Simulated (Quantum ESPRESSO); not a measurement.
# Li2O (Fm-3m): what a setting does to the phonons

Wanted: convergence of the phonon frequencies of Li2O (Fm-3m).

Main program and level: Quantum ESPRESSO 7.5; DFT LDA, scalar-relativistic, plane waves, PseudoDojo norm-conserving pseudopotentials.

Experimental background.

“Metastable Cation-Disordered Niobium Tungsten Oxides as Li-ion Battery Anode Materials” (2023, arxiv:2306.08735) reports for Li2O, antifluorite, by Raman spectroscopy (reference compound, spectrum in the supplementary information): Raman mode (T2g) about 520 cm⁻¹ [reference compound quoted in passing for comparison; spectrum shown only in the …].

This is a report of a sequence of runs, with most program output left out.

### Step 1. Set-up

The structure is cubic, space group Fm-3m (No. 225). The conventional cell has a = 4.610 Å, b = 4.610 Å, c = 4.610 Å, α = 90.00°, β = 90.00°, γ = 90.00°. Nearest to Li lie 4 O at 2.00 Å. Nearest to O lie 8 Li at 2.00 Å. Farther neighbours and most contacts between anions are not listed.

Coordinates:

```cif
data_structure
_symmetry_space_group_name_H-M 'P 1'
_symmetry_Int_Tables_number 1
_cell_length_a 3.2598
_cell_length_b 3.2598
_cell_length_c 3.2598
_cell_angle_alpha 60.000
_cell_angle_beta 60.000
_cell_angle_gamma 60.000
_cell_volume 24.49
loop_
_atom_site_label
_atom_site_type_symbol
_atom_site_fract_x
_atom_site_fract_y
_atom_site_fract_z
_atom_site_occupancy
Li1 Li 0.75000 0.75000 0.75000 1
Li2 Li 0.25000 0.25000 0.25000 1
O3 O 0.00000 0.00000 0.00000 1
```

### Step 2. A probe with smearing

Before anything dear is run, a loose run with smearing shows whether this is a metal and how far the cell is from rest.

Contents of probe.in:

```
&control
   calculation = 'scf'
   prefix = 'x'
   outdir = './tmp'
   pseudo_dir = './pseudo'
   tprnfor = .true.
   tstress = .true.
   verbosity = 'high'
/
&system
   ibrav = 0
   nat = 3
   ntyp = 2
   ecutwfc = 84.0
   occupations = 'smearing'
   smearing = 'gaussian'
   degauss = 0.01
/
&electrons
   conv_thr = 1.0d-07
   mixing_beta = 0.7
   electron_maxstep = 100
/
ATOMIC_SPECIES
 Li      6.9400  Li.upf
 O      15.9990  O.upf
CELL_PARAMETERS angstrom
    -2.305000000    0.000000000    2.305000000
     0.000000000    2.305000000    2.305000000
    -2.305000000    2.305000000    0.000000000
ATOMIC_POSITIONS crystal
 Li     0.750000000   0.750000000   0.750000000
 Li     0.250000000   0.250000000   0.250000000
 O      0.000000000   0.000000000   0.000000000
K_POINTS automatic
 6 6 6 0 0 0
```

The run is started by

```console
> OMP_NUM_THREADS=1 mpirun -n 4 pw.x -nk 4 -in probe.in > probe.out
```

The job ended after 2.6 s (4 MPI ranks of Intel Xeon at 2.70GHz, shared host; 8.6 s of CPU time).

Read from the output:

* volume per atom: 8.164 Å³
* pressure: -6.388 GPa
* gap on the k-mesh: 4.840 eV

A gap of 4.8 eV opens on this mesh, so the crystal is taken as an insulator; the start stands at -6.4 GPa.

### Step 3. Relaxation

The harmonic expansion starts where the forces on the atoms vanish, and stress shifts the frequencies, so cell and atoms are relaxed with tight thresholds.

Contents of relax.in:

```
&control
   calculation = 'vc-relax'
   prefix = 'x'
   outdir = './tmp'
   pseudo_dir = './pseudo'
   tprnfor = .true.
   tstress = .true.
   forc_conv_thr = 2.0d-05
   etot_conv_thr = 1.0d-07
   nstep = 40
/
&system
   ibrav = 0
   nat = 3
   ntyp = 2
   ecutwfc = 84.0
   occupations = 'fixed'
   nbnd = 8
/
&electrons
   conv_thr = 1.0d-11
   mixing_beta = 0.7
   electron_maxstep = 100
/
&ions
/
&cell
   press_conv_thr = 0.2
/
ATOMIC_SPECIES
 Li      6.9400  Li.upf
 O      15.9990  O.upf
CELL_PARAMETERS angstrom
    -2.305000000    0.000000000    2.305000000
     0.000000000    2.305000000    2.305000000
    -2.305000000    2.305000000    0.000000000
ATOMIC_POSITIONS crystal
 Li     0.750000000   0.750000000   0.750000000
 Li     0.250000000   0.250000000   0.250000000
 O      0.000000000   0.000000000   0.000000000
K_POINTS automatic
 10 10 10 0 0 0
```

The run is started by

```console
> OMP_NUM_THREADS=1 mpirun -n 4 pw.x -nk 4 -in relax.in > relax.out
```

Wall time 18 s (4 MPI ranks); 70 s of CPU time.

The steps of the relaxation:

| step | energy less that of the first step (eV) | largest force (eV/Å) | pressure (GPa) | volume (Å³) |
| --- | --- | --- | --- | --- |
| 1 | 0.0000 | 0.0000 | -6.37 | 24.49 |
| 2 | -0.0255 | 0.0000 | -3.96 | 23.71 |
| 3 | -0.0390 | 0.0000 | 0.36 | 22.56 |
| 4 | -0.0391 | 0.0000 | -0.03 | 22.65 |
| 5 | -0.0391 | 0.0000 | 0.00 | 22.64 |
| 6 | -0.0389 | 0.0000 | -0.03 | 22.64 |

| conventional cell, symmetrised | before | after | change |
| --- | --- | --- | --- |
| a (Å) | 4.610 | 4.491 | -2.6 % |
| b (Å) | 4.610 | 4.491 | -2.6 % |
| c (Å) | 4.610 | 4.491 | -2.6 % |
| volume (Å³/atom) | 8.16 | 7.55 | -7.5 % |

The relaxed structure:

```cif
data_structure
_symmetry_space_group_name_H-M 'P 1'
_symmetry_Int_Tables_number 1
_cell_length_a 3.1756
_cell_length_b 3.1756
_cell_length_c 3.1756
_cell_angle_alpha 60.000
_cell_angle_beta 60.000
_cell_angle_gamma 60.000
_cell_volume 22.64
loop_
_atom_site_label
_atom_site_type_symbol
_atom_site_fract_x
_atom_site_fract_y
_atom_site_fract_z
_atom_site_occupancy
Li1 Li 0.75000 0.75000 0.75000 1
Li2 Li 0.25000 0.25000 0.25000 1
O3 O 0.00000 0.00000 0.00000 1
```

The last row of the table of steps is pw.x's closing run on a basis chosen anew for the final cell, so its energy can jump.

This step gave:

| Property | Result |
| --- | --- |
| volume per atom | 7.548 Å³ |
| pressure | -0.02500 GPa |
| gap on the k-mesh | 4.984 eV |

The volume changes by -7.5 % from the cell with which this run began.

### Step 4. Ground state

Perturbation theory inherits every error of the wavefunctions, so the threshold is set near the limit of the arithmetic. With a gap, occupations are fixed, which also allows the response to an electric field.

Contents of scf.in:

```
&control
   calculation = 'scf'
   prefix = 'x'
   outdir = './tmp'
   pseudo_dir = './pseudo'
   tprnfor = .true.
   tstress = .true.
/
&system
   ibrav = 0
   nat = 3
   ntyp = 2
   ecutwfc = 84.0
   occupations = 'fixed'
   nbnd = 8
/
&electrons
   conv_thr = 1.0d-12
   mixing_beta = 0.7
   electron_maxstep = 100
/
ATOMIC_SPECIES
 Li      6.9400  Li.upf
 O      15.9990  O.upf
CELL_PARAMETERS angstrom
    -2.245495710    0.000000000    2.245495710
     0.000000000    2.245495710    2.245495710
    -2.245495710    2.245495710    0.000000000
ATOMIC_POSITIONS crystal
 Li     0.750000000   0.750000000   0.750000000
 Li     0.250000000   0.250000000   0.250000000
 O      0.000000000   0.000000000   0.000000000
K_POINTS automatic
 12 12 12 0 0 0
```

The run is started by

```console
> OMP_NUM_THREADS=1 mpirun -n 4 pw.x -nk 4 -in scf.in > scf.out
```

Run time: 6.7 s. Hardware: 4 MPI ranks; 26 s of CPU time.

The cell stands at -0.025 GPa, close enough for phonons.

### Step 5. Zone-centre response

At q = 0 one unit cell holds all displacements; symmetry groups them into irreducible representations that are solved one by one. The response to a field gives ε∞ and the Born charges, which polar modes need.

Contents of ph.in:

```
phonons
&inputph
   prefix = 'x'
   outdir = './tmp'
   fildyn = 'g.dyn'
   tr2_ph = 1.0d-18
   epsil = .true.
/
0.000000000000 0.000000000000 0.000000000000
```

The run is started by

```console
> OMP_NUM_THREADS=1 mpirun -n 4 ph.x -nk 4 -in ph.in > ph.out
```

The job ended after 82 s (4 MPI ranks; 5.4 min of CPU time).

Numbers from this step:

| Quantity | Value |
| --- | --- |
| miss of the charge sum rule | 7.00e-5 e |
| largest acoustic frequency at the zone centre before the sum rule | 2.5 cm⁻¹ |
| highest optical zone-centre mode (no LO-TO term) | 562.9 cm⁻¹ |
| lowest optical zone-centre mode | 481.1 cm⁻¹ |
| mean high-frequency dielectric constant | 2.897 |
| largest Born charge in size (third of the trace) | 1.778 e |

Born charge (rows field, columns displacement), before the sum rule (e), principal values of the symmetric part by kind of site:

| atom | atoms with these values | low | middle | high | mean |
| --- | --- | --- | --- | --- | --- |
| Li1 | 2 | 0.89 | 0.89 | 0.89 | 0.89 |
| O3 | 1 | -1.78 | -1.78 | -1.78 | -1.78 |

In full for O3:

```
-1.78  0.00  0.00
 0.00 -1.78  0.00
 0.00  0.00 -1.78
```

High-frequency dielectric tensor:

```
2.90 0.00 0.00
0.00 2.90 0.00
0.00 0.00 2.90
```

The acoustic modes at Γ come out as far as 2.5 cm⁻¹ from zero, where they should vanish, a small numerical error; the Born charges miss their sum rule by 7.0e-5 e, which is good.

### Step 6. Modes with the sum rule

A rigid shift of the crystal must cost nothing, but grids and finite bases break this; the acoustic sum rule is imposed before the matrix is diagonalised again. With Born charges the intensities follow, and the static dielectric tensor.

Contents of dynmat.in:

```
&input
   fildyn = 'g.dyn'
   asr = 'simple'
   fileig = 'dynmat.eig'
   lperm = .true.
/
```

The run is started by

```console
> dynmat.x -in dynmat.in > dynmat.out
```

Run time: 0.63 s. Hardware: 1 thread.

Numbers from this step:

```
highest optical zone-centre mode (no LO-TO term) : 562.8 cm⁻¹
mean static dielectric constant                  : 6.890
```

Unit eigenvectors of the mass-weighted matrix after the sum rule; no LO-TO term. Modes at Γ, with each element's share of the kinetic energy:

| mode | frequency (cm⁻¹) | symmetry | Li % | O % |
| --- | --- | --- | --- | --- |
| 1 | 0.0 | acoustic | 46 | 54 |
| 2 | 0.0 | acoustic | 46 | 54 |
| 3 | 0.0 | acoustic | 46 | 54 |
| 4 | 481.1 | T1u | 54 | 46 |
| 5 | 481.1 | T1u | 54 | 46 |
| 6 | 481.1 | T1u | 54 | 46 |
| 7 | 562.8 | T2g | 100 | 0 |
| 8 | 562.8 | T2g | 100 | 0 |
| 9 | 562.8 | T2g | 100 | 0 |

Displacements in mode 6 (481.1 cm⁻¹), the largest set to 1:
```
Li1  0.00 -1.00  0.00
Li2  0.00 -1.00  0.00
O3   0.00  0.87  0.00
```

Displacements in mode 7 (562.8 cm⁻¹), the largest set to 1:
```
Li1  0.07  1.00 -0.23
Li2 -0.07 -1.00  0.23
O3   0.00  0.00  0.00
```

Degenerate modes summed, no LO-TO term. Infrared lines, with heights relative to the strongest:

| position (cm⁻¹) | lines merged | label | IR intensity, relative |
| --- | --- | --- | --- |
| 481 | 3 | T1u | 100 |
| 563 | 3 | T2g | 0.0 |

Static dielectric tensor (ions relaxed, fixed cell):

```
6.89 0.00 0.00
0.00 6.89 0.00
0.00 0.00 6.89
```

The rule moves no optical mode by more than 0.1 cm⁻¹.

### Step 7. The LO-TO splitting (1 0 0)

A longitudinal polar mode sets up a macroscopic field that stiffens it; the term hangs on the direction from which q goes to zero.

Contents of dynmat.in:

```
&input
   fildyn = 'g.dyn'
   asr = 'simple'
   fileig = 'dynmat.eig'
   q(1) = 1.0
   q(2) = 0.0
   q(3) = 0.0
/
```

The run is started by

```console
> dynmat.x -in dynmat.in > dynmat.out
```

It took 0.64 s on 1 thread.

Numbers from this step:

* highest mode moved by the LO-TO term: 741.9 cm⁻¹

Zone-centre frequencies as printed; negative means imaginary. Modes:

| mode | frequency (cm⁻¹) |
| --- | --- |
| 1 | 0 |
| 2 | 0 |
| 3 | 0 |
| 4 | 481.1 |
| 5 | 481.1 |
| 6 | 562.8 |
| 7 | 562.8 |
| 8 | 562.8 |
| 9 | 741.9 |

The field moves one mode, from 481 to 742 cm⁻¹; the others stay.

### Step 8. Self-consistent run for the response, cutoff 29 Ry

Energy, stress and frequencies converge at unlike rates, so the cutoff is scanned on the frequencies themselves.

scf.in, as its differences from that of step 4:

```diff
@@ -12,3 +12,3 @@
    ntyp = 2
-   ecutwfc = 84.0
+   ecutwfc = 29.0
    occupations = 'fixed'
```

The run is started by

```console
> OMP_NUM_THREADS=1 mpirun -n 4 pw.x -nk 4 -in scf.in > scf.out
```

The job ended after 2.5 s (4 MPI ranks; 8.9 s of CPU time).

### Step 9. Zone-centre response, cutoff 29 Ry

It starts from a fresh copy of the ground state of step 8.

ph.in, as its differences from that of step 5:

```diff
@@ -4,3 +4,3 @@
    outdir = './tmp'
-   fildyn = 'g.dyn'
+   fildyn = 's.dyn'
    tr2_ph = 1.0d-18
```

The run is started by

```console
> OMP_NUM_THREADS=1 mpirun -n 4 ph.x -nk 4 -in ph.in > ph.out
```

Elapsed: 24 s, on 4 MPI ranks.

### Step 10. Ground state, cutoff 42 Ry

scf.in, as its differences from that of step 8:

```diff
@@ -12,3 +12,3 @@
    ntyp = 2
-   ecutwfc = 29.0
+   ecutwfc = 42.0
    occupations = 'fixed'
```

The run is started by

```console
> OMP_NUM_THREADS=1 mpirun -n 4 pw.x -nk 4 -in scf.in > scf.out
```

It took 3 s on 4 MPI ranks; 11 s of CPU time.

### Step 11. Zone-centre response, cutoff 42 Ry

It starts from a fresh copy of the ground state of step 10.

ph.in is that of step 9.

The run is started by

```console
> OMP_NUM_THREADS=1 mpirun -n 4 ph.x -nk 4 -in ph.in > ph.out
```

It took 25 s on 4 MPI ranks; 97 s of CPU time.

### Step 12. Ground state, cutoff 55 Ry

scf.in, as its differences from that of step 10:

```diff
@@ -12,3 +12,3 @@
    ntyp = 2
-   ecutwfc = 42.0
+   ecutwfc = 55.0
    occupations = 'fixed'
```

The run is started by

```console
> OMP_NUM_THREADS=1 mpirun -n 4 pw.x -nk 4 -in scf.in > scf.out
```

Elapsed: 3.6 s, on 4 MPI ranks; 13 s of CPU time.

### Step 13. Zone-centre response, cutoff 55 Ry

It starts from a fresh copy of the ground state of step 12.

ph.in is that of step 11.

The run is started by

```console
> OMP_NUM_THREADS=1 mpirun -n 4 ph.x -nk 4 -in ph.in > ph.out
```

Run time: 47 s. Hardware: 4 MPI ranks.

### Step 14. Ground state, cutoff 67 Ry

scf.in, as its differences from that of step 12:

```diff
@@ -12,3 +12,3 @@
    ntyp = 2
-   ecutwfc = 55.0
+   ecutwfc = 67.0
    occupations = 'fixed'
```

The run is started by

```console
> OMP_NUM_THREADS=1 mpirun -n 4 pw.x -nk 4 -in scf.in > scf.out
```

Elapsed: 4.5 s, on 4 MPI ranks.

### Step 15. Linear response at Γ, cutoff 67 Ry

It starts from a fresh copy of the ground state of step 14.

ph.in is that of step 13.

The run is started by

```console
> OMP_NUM_THREADS=1 mpirun -n 4 ph.x -nk 4 -in ph.in > ph.out
```

The job ended after 55 s (4 MPI ranks).

The highest optical mode without the LO-TO term lies at 562.1 cm⁻¹, -6.0 from the run before, and the lowest at 479.2 cm⁻¹.

### Step 16. Linear response at Γ, cutoff 84 Ry

It starts from a fresh copy of the ground state of step 4.

ph.in is that of step 15.

The job ended after 82 s (4 MPI ranks).

The highest optical mode without the LO-TO term lies at 562.9 cm⁻¹, +0.8 from the run before, and the lowest at 481.1 cm⁻¹.

### Step 17. Ground state, cutoff 105 Ry

scf.in, as its differences from that of step 14:

```diff
@@ -12,3 +12,3 @@
    ntyp = 2
-   ecutwfc = 67.0
+   ecutwfc = 105.0
    occupations = 'fixed'
```

The run is started by

```console
> OMP_NUM_THREADS=1 mpirun -n 4 pw.x -nk 4 -in scf.in > scf.out
```

Run time: 10 s. Hardware: 4 MPI ranks; 39 s of CPU time.

### Step 18. Linear response at Γ, cutoff 105 Ry

It starts from a fresh copy of the ground state of step 17.

ph.in is that of step 16.

The run is started by

```console
> OMP_NUM_THREADS=1 mpirun -n 4 ph.x -nk 4 -in ph.in > ph.out
```

Run time: 2.1 min. Hardware: 4 MPI ranks; 8.5 min of CPU time.

The highest optical mode without the LO-TO term lies at 562.9 cm⁻¹, +0.0 from the run before, and the lowest at 481.1 cm⁻¹.

### Step 19. The series together: ecutwfc

No sum rule. Series, by row:

| ecutwfc (Ry) | mode 1 (cm⁻¹) | mode 2 (cm⁻¹) | mode 3 (cm⁻¹) | mode 4 (cm⁻¹) | mode 5 (cm⁻¹) | mode 6 (cm⁻¹) | mode 7 (cm⁻¹) | mode 8 (cm⁻¹) | mode 9 (cm⁻¹) | mean ε∞ | pressure (GPa) | CPU time (s) |
| --- | --- | --- | --- | --- | --- | --- | --- | --- | --- | --- | --- | --- |
| 29 | -21.72 | -21.72 | -21.72 | 658.2 | 658.2 | 658.2 | 664.6 | 664.6 | 664.6 | 3.062 | -273.8 | 103.5 |
| 42 | 19.61 | 19.61 | 19.61 | 417.2 | 417.2 | 417.2 | 539.1 | 539.1 | 539.1 | 2.935 | -91.35 | 108.1 |
| 55 | -6.65 | -6.65 | -6.65 | 493.9 | 493.9 | 493.9 | 568 | 568 | 568 | 2.903 | -18.53 | 198.5 |
| 67 | -1.9 | -1.9 | -1.9 | 479.2 | 479.2 | 479.2 | 562.1 | 562.1 | 562.1 | 2.898 | -2.59 | 236.5 |
| 84 | 2.5 | 2.5 | 2.5 | 481.1 | 481.1 | 481.1 | 562.9 | 562.9 | 562.9 | 2.897 | -0.03 | 350.8 |
| 105 | 3.12 | 3.12 | 3.12 | 481.1 | 481.1 | 481.1 | 562.9 | 562.9 | 562.9 | 2.897 | 0.01 | 550.7 |

Shifts of the modes along the series. Frequency less that of the tightest run against ecutwfc:

| ecutwfc (Ry) | optical mode 1 (cm⁻¹) | optical mode 4 (cm⁻¹) |
| --- | --- | --- |
| 29.0 | 177 | 102 |
| 42.0 | -63.9 | -23.8 |
| 55.0 | 12.8 | 5.15 |
| 67.0 | -1.92 | -0.8 |
| 84.0 | -0.02 | -0.01 |
| 105.0 | 0 | 0 |

The loosest runs are far off; in its optical modes the run next to the reference lies 0.02 cm⁻¹ from it.

### Step 20. Self-consistent run for the response, k mesh 2×2×2

scf.in, as its differences from that of step 17:

```diff
@@ -12,3 +12,3 @@
    ntyp = 2
-   ecutwfc = 105.0
+   ecutwfc = 84.0
    occupations = 'fixed'
@@ -33,2 +33,2 @@
 K_POINTS automatic
- 12 12 12 0 0 0
+ 2 2 2 0 0 0
```

The run is started by

```console
> OMP_NUM_THREADS=1 mpirun -n 4 pw.x -nk 2 -in scf.in > scf.out
```

It took 1.9 s on 4 MPI ranks; 6.2 s of CPU time.

### Step 21. Linear response at Γ, k mesh 2×2×2

The response is a sum over the zone, so the k mesh is scanned at a fixed cell.

It starts from a fresh copy of the ground state of step 20.

ph.in is that of step 18.

The run is started by

```console
> OMP_NUM_THREADS=1 mpirun -n 4 ph.x -nk 2 -in ph.in > ph.out
```

Run time: 10 s. Hardware: 4 MPI ranks; 40 s of CPU time.

### Step 22. Self-consistent run for the response, k mesh 3×3×3

scf.in, as its differences from that of step 20:

```diff
@@ -33,2 +33,2 @@
 K_POINTS automatic
- 2 2 2 0 0 0
+ 3 3 3 0 0 0
```

The run is started by

```console
> OMP_NUM_THREADS=1 mpirun -n 4 pw.x -nk 4 -in scf.in > scf.out
```

Run time: 2 s. Hardware: 4 MPI ranks; 7 s of CPU time.

### Step 23. Zone-centre response, k mesh 3×3×3

It starts from a fresh copy of the ground state of step 22.

ph.in is that of step 21.

The run is started by

```console
> OMP_NUM_THREADS=1 mpirun -n 4 ph.x -nk 4 -in ph.in > ph.out
```

Wall time 10 s (4 MPI ranks).

### Step 24. Ground state, k mesh 4×4×4

scf.in, as its differences from that of step 22:

```diff
@@ -33,2 +33,2 @@
 K_POINTS automatic
- 3 3 3 0 0 0
+ 4 4 4 0 0 0
```

The run is started by

```console
> OMP_NUM_THREADS=1 mpirun -n 4 pw.x -nk 4 -in scf.in > scf.out
```

Elapsed: 2.2 s, on 4 MPI ranks.

### Step 25. Linear response at Γ, k mesh 4×4×4

It starts from a fresh copy of the ground state of step 24.

ph.in is that of step 23.

The run is started by

```console
> OMP_NUM_THREADS=1 mpirun -n 4 ph.x -nk 4 -in ph.in > ph.out
```

Elapsed: 16 s, on 4 MPI ranks.

### Step 26. Self-consistent run for the response, k mesh 6×6×6

scf.in, as its differences from that of step 24:

```diff
@@ -33,2 +33,2 @@
 K_POINTS automatic
- 4 4 4 0 0 0
+ 6 6 6 0 0 0
```

The run is started by

```console
> OMP_NUM_THREADS=1 mpirun -n 4 pw.x -nk 4 -in scf.in > scf.out
```

It took 2.8 s on 4 MPI ranks.

### Step 27. Zone-centre response, k mesh 6×6×6

It starts from a fresh copy of the ground state of step 26.

ph.in is that of step 25.

The run is started by

```console
> OMP_NUM_THREADS=1 mpirun -n 4 ph.x -nk 4 -in ph.in > ph.out
```

Wall time 22 s (4 MPI ranks).

### Step 28. Self-consistent run for the response, k mesh 8×8×8

scf.in, as its differences from that of step 26:

```diff
@@ -33,2 +33,2 @@
 K_POINTS automatic
- 6 6 6 0 0 0
+ 8 8 8 0 0 0
```

The run is started by

```console
> OMP_NUM_THREADS=1 mpirun -n 4 pw.x -nk 4 -in scf.in > scf.out
```

Wall time 5 s (4 MPI ranks); 19 s of CPU time.

### Step 29. Zone-centre response, k mesh 8×8×8

It starts from a fresh copy of the ground state of step 28.

ph.in is that of step 27.

The run is started by

```console
> OMP_NUM_THREADS=1 mpirun -n 4 ph.x -nk 4 -in ph.in > ph.out
```

Elapsed: 43 s, on 4 MPI ranks; 2.9 min of CPU time.

### Step 30. Linear response at Γ, k mesh 12×12×12

It starts from a fresh copy of the ground state of step 4.

ph.in is that of step 29.

Elapsed: 97 s, on 4 MPI ranks; 6.4 min of CPU time.

The highest optical mode without the LO-TO term lies at 562.9 cm⁻¹, -0.0 from the run before, and the lowest at 481.1 cm⁻¹.

### Step 31. Self-consistent run for the response, k mesh 16×16×16

scf.in, as its differences from that of step 28:

```diff
@@ -33,2 +33,2 @@
 K_POINTS automatic
- 8 8 8 0 0 0
+ 16 16 16 0 0 0
```

The run is started by

```console
> OMP_NUM_THREADS=1 mpirun -n 4 pw.x -nk 4 -in scf.in > scf.out
```

The job ended after 15 s (4 MPI ranks; 59 s of CPU time).

### Step 32. Linear response at Γ, k mesh 16×16×16

It starts from a fresh copy of the ground state of step 31.

ph.in is that of step 30.

The run is started by

```console
> OMP_NUM_THREADS=1 mpirun -n 4 ph.x -nk 4 -in ph.in > ph.out
```

It took 3.4 min on 4 MPI ranks; 14 min of CPU time.

The highest optical mode without the LO-TO term lies at 562.9 cm⁻¹, +0.0 from the run before, and the lowest at 481.1 cm⁻¹.

(Part 1 of 3 ends here.)

[Host names and launcher messages were left out of these logs when they were recorded.]

[Logs are printed without paths, hosts, clocks, repeated set-up lines and the standing remarks that a program may print on its own settings, such as how far it seeks lower states.]

[Hosts, paths, dates, database ids (printed as entryN), source tags and the programs' standing remarks are cut or masked in the printed files.]
